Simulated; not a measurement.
# Charge state −2 of V_Mg in MgF2 (P4_2/mnm), part 2 of 2

How does the lattice of MgF2 (P4_2/mnm) respond to V_Mg at charge −2, and which states lie at the filling edge? The model is a cell of 96 host atoms with 1 Mg taken out.

Plane-wave PAW DFT, PBEsol; relaxation and single points of a defect supercell at fixed charge in a uniform background.

So far: Starting point; Relaxing the atoms, PBEsol.

## Step 3: Single point on the relaxed structure

Level of this step: plane-wave PAW DFT, PBEsol; single point of a charged defect supercell on the structure relaxed with PBEsol; PAW set soft_1.

Defect states can disperse in a cell of this size, so the energy is taken again at a 2×2×2 shifted mesh, on the relaxed structure. This run also reports how far each state near the gap is spread.

The sampling is now a 2×2×2 shifted mesh.

qm2.point/input.yaml reads:

```yaml
crystal:
  checkpoint: "../qm2.relax.run"
  host: checkpoint
total_charge: -2
basis:
  ecutwfc: 420
  xc_grid: 2
hamiltonian:
  xc: pbesol
  pseudopotentials: { kind: paw, paw: { folder: soft_1 }, xc_functional: pbe }
kpoints:
  mp_grid: { grid: [2, 2, 2], shift: [0.5, 0.5, 0.5] }
scf:
  occupations: { method: fermi_dirac, width: 0.01 }
  max_iter: 80
output:
  forces: true
  eigenvalues: true
  charged_corrections:
    epsilon: [2.03, 2.03, 2.06]
    static_epsilon: [5.73, 5.73, 4.84]
    defect_position: [0.5, 0.5, 0.5]
  eigenstates: { localisation: true }
  populations: true
checkpoint:
  read: "../qm2.relax.run"
  write: "../qm2.point.run"
  compress: false
  write_wavefunctions: false
  write_every: 100000
```

The run is started by

```console
$ dft run input.yaml --threads 8 --pin off --max-ram 15073MiB --backend cpu --events-out ev --progress --plain --runs-dir out
```

Numbers of over 12 decimals in the logs are rounded to 6 here.

Log:

```text
[...]
crystal.checkpoint: the structure is that of <dir>, a `relax` run, at its step 5: its result, under pbesol at a charge of -2 e; 95 atoms read, 0 with a starting moment; crystal.structure_sha256 for this input is
[...]
Crystal: 95 atoms, lattice volume = 1055.056 Å³
Basis set: ecut = 420 eV, 20593 PW (Γ), exchange–correlation on 150×150×180 points (8 copies of the dense FFT grid, shifted against one another)
Bands: 475, of which v1, the nominal top of the filled ones, is band 380 counted from 1 (379 counted from 0)
Symmetry: 1 space group operations
[...]
k-points: 4 of 8 (time reversal used)
[...]
SCF iter   4: F=-110644.447971 eV  HF=-110644.447971 eV  |F-HF|=1.79e-9  |Δ(HF+E_count)|=   3.90e-7  Δρ=1.78e-6  dr2=2.00e-8  ethr=1.32e-11  ⟨swp⟩=7.0  Hψ=8222  notcnv=0
SCF 1 converged in 4 iterations: F = -110644.447971 eV  dr2 = 2.00e-8
[...]
SCF converged after 4 iterations
Free energy (F): -110644.447971 eV
[...]
Internal energy: -110644.447971 eV  (E = F + TS)
E sigma→0 (E₀):  -110644.447971 eV
Fermi energy:    5.955775 eV
[...]
--- Forces (eV/Å), atoms counted from 1 ---
  atom   1  Mg    -0.00051502    -0.00203347     0.00207692
  atom   2  Mg    -0.00222535    -0.00195651    -0.00063124
  [... 13 atoms left out ...]
  atom  16  Mg    -0.00069117    -0.00037884    -0.00621483
  [... 3 atoms left out ...]
  atom  20  F      0.00025229     0.00173177     0.00474453
  [... 3 atoms left out ...]
  atom  24  F      0.00217690     0.00081583     0.00232014
  [... 48 atoms left out ...]
  atom  73  Mg    -0.00344925    -0.00093126     0.00201377
  [... 2 atoms left out ...]
  atom  76  Mg     0.00068292    -0.00122463     0.00375688
  atom  77  F      0.00319650     0.00158358    -0.00012531
  [... 1 atom left out ...]
  atom  79  F     -0.00237389    -0.00154516    -0.00181669
  [... 3 atoms left out ...]
  atom  83  F      0.00042809    -0.00034119    -0.00484895
  [... 8 atoms left out ...]
  atom  92  F     -0.00287857    -0.00216487    -0.00118391
  [... 3 atoms left out ...]
  max |Σ_I F_I| component: 7.72e-6 eV/Å
[...]
F Makov-Payne    = n/a  (the rows are of the electrons' constant alone; dft place-levels tells what screens the charge)
[...]
--- Band table (eV) ---
[...]
[... further k-points left out ...]
--- Löwdin populations: 95 sites ---
  site symbol       q [e]
     0     Mg      8.3474
     1     Mg      8.3459
  [... 13 atoms left out ...]
    15     Mg      8.3415
  [... 3 atoms left out ...]
    19      F      7.7935
  [... 3 atoms left out ...]
    23      F      7.7935
  [... 48 atoms left out ...]
    72     Mg      8.3459
  [... 2 atoms left out ...]
    75     Mg      8.3416
    76      F      7.7838
  [... 1 atom left out ...]
    78      F      7.7935
  [... 3 atoms left out ...]
    82      F      7.7935
  [... 8 atoms left out ...]
    91      F      7.7838
  [... 3 atoms left out ...]
  spilling = 0.004397 (of n_electrons = 760.000000)
```

Elapsed: 98 s, on 8 threads of Arm Neoverse V1, shared host; peak memory 8.2 GiB; 13 min of CPU time.

Under PBEsol at a 2×2×2 shifted mesh the largest force component on this structure is 0.01 eV/Å.

States next to the filling edge at the first k-point, on the run's own zero (eigenstates.tsv). The participation number counts the atoms that a state is spread over, of 95; bands count from 0.

| spin | band | energy (eV) | occupation | participation | largest share on | share |
| --- | --- | --- | --- | --- | --- | --- |
| both | 374 | 2.591 | 2.00 | 5.4 | F83 | 0.21 |
| both | 375 | 2.680 | 2.00 | 7.7 | F92 | 0.20 |
| both | 376 | 2.682 | 2.00 | 7.0 | F77 | 0.24 |
| both | 377 | 2.710 | 2.00 | 5.3 | F83 | 0.22 |
| both | 378 | 2.776 | 2.00 | 6.5 | F92 | 0.23 |
| both | 379 | 2.786 | 2.00 | 7.0 | F77 | 0.22 |
| both | 380 | 9.118 | 0.00 | 91.6 | F5 | 0.01 |
| both | 381 | 10.531 | 0.00 | 83.2 | F5 | 0.02 |
| both | 382 | 10.914 | 0.00 | 67.2 | F30 | 0.03 |
| both | 383 | 10.990 | 0.00 | 60.0 | F6 | 0.03 |
| both | 384 | 11.069 | 0.00 | 67.1 | Mg39 | 0.02 |

Under PBEsol at the first k-point of a 2×2×2 shifted mesh, the highest filled state is spread over 7 of 95 atoms, and the lowest empty one, 6.33 eV above it, is spread over 92 of 95 atoms.

Valence electrons by atom (Löwdin), nearest atoms first, with the excess over far atoms of the same element, which can also hold differences between inequivalent host sites (the log counts sites from 0):

| atom | distance from the centre (Å) | electrons | excess |
| --- | --- | --- | --- |
| F77 | 2.07 | 7.784 | 0.005 |
| F92 | 2.08 | 7.784 | 0.005 |
| F20 | 2.26 | 7.793 | 0.015 |
| F79 | 2.26 | 7.793 | 0.014 |
| F24 | 2.27 | 7.793 | 0.015 |
| F83 | 2.27 | 7.793 | 0.015 |
| Mg16 | 2.96 | 8.342 | -0.006 |
| Mg76 | 2.97 | 8.342 | -0.006 |

From the caveats of place-levels on the PBEsol run of this state at a 2×2×2 shifted mesh, each cut to its opening words:

- charge −2: it parts from the run at its places by a charge that spreads by about 2.6 Å along one vector (1.6 Å or more is wide), by its potential at epsilon [2.03, 2.03, [...]
- charge −2: its alignment with the host at atomic sites is doubtful: the mean over the far sites moves by -0.0660 eV from their farther parts to their nearer, more than [...]

## Step 4: What came out

```yaml
charge: −2
total_moment: none, the run has no spin polarisation
energy_gained_in_the_first_finished_relaxation_of_this_state_as_set_up: 2.96 eV, from the randomly displaced start
largest_displacement_from_the_ideal_sites: 0.26 Å
atoms_nearest_to_the_centre: F 2.07, F 2.08, F 2.26, F 2.26, F 2.27, F 2.27 Å
highest_filled_state_at_the_first_k_point: spread over 7 of 95 atoms
lowest_empty_state_at_the_first_k_point: 6.33 eV above it, spread over 92 of 95 atoms
```

In words: At charge −2 the cell relaxes by 2.96 eV from its start (a figure that depends in part on that start) in its first finished relaxation; after the last one (PBEsol) atoms stand up to 0.26 Å from the ideal sites; at the first k-point the highest filled state is spread over 7 of 95 atoms and the lowest empty one lies 6.33 eV above it. place-levels (PBEsol) holds charge −2 at 0 μB, and puts (−1/−2) at 1.62 eV above the valence top, with a gap of 6.89 eV. The energy fell by 2.958 eV from the randomly displaced start; against the sites as typed, F83 ends farthest off, by 0.26 Å, once the mean shift is taken out. Against a neutral run at the same places, place-levels reads the difference in charge as wide (2.64 Å where it is widest against the cell, wide from 1.55 Å); the carrier so read can be that of either run. Keep in mind: PBEsol makes the gap too small and tends to spread out bound carriers.

[Logs are printed without paths, hosts, clocks, repeated set-up lines and the standing remarks that a program may print on its own settings, such as how far it seeks lower states.]

[Hosts, paths, dates, database ids (printed as entryN), source tags and the programs' standing remarks are cut or masked in the printed files.]

[A defect's name tells the site on which it was built; relaxed atoms can leave that site.]

[For some hosts the program warned that the k-mesh of the response run may be too coarse for force constants and the static dielectric constant; such warnings are not shown here.]
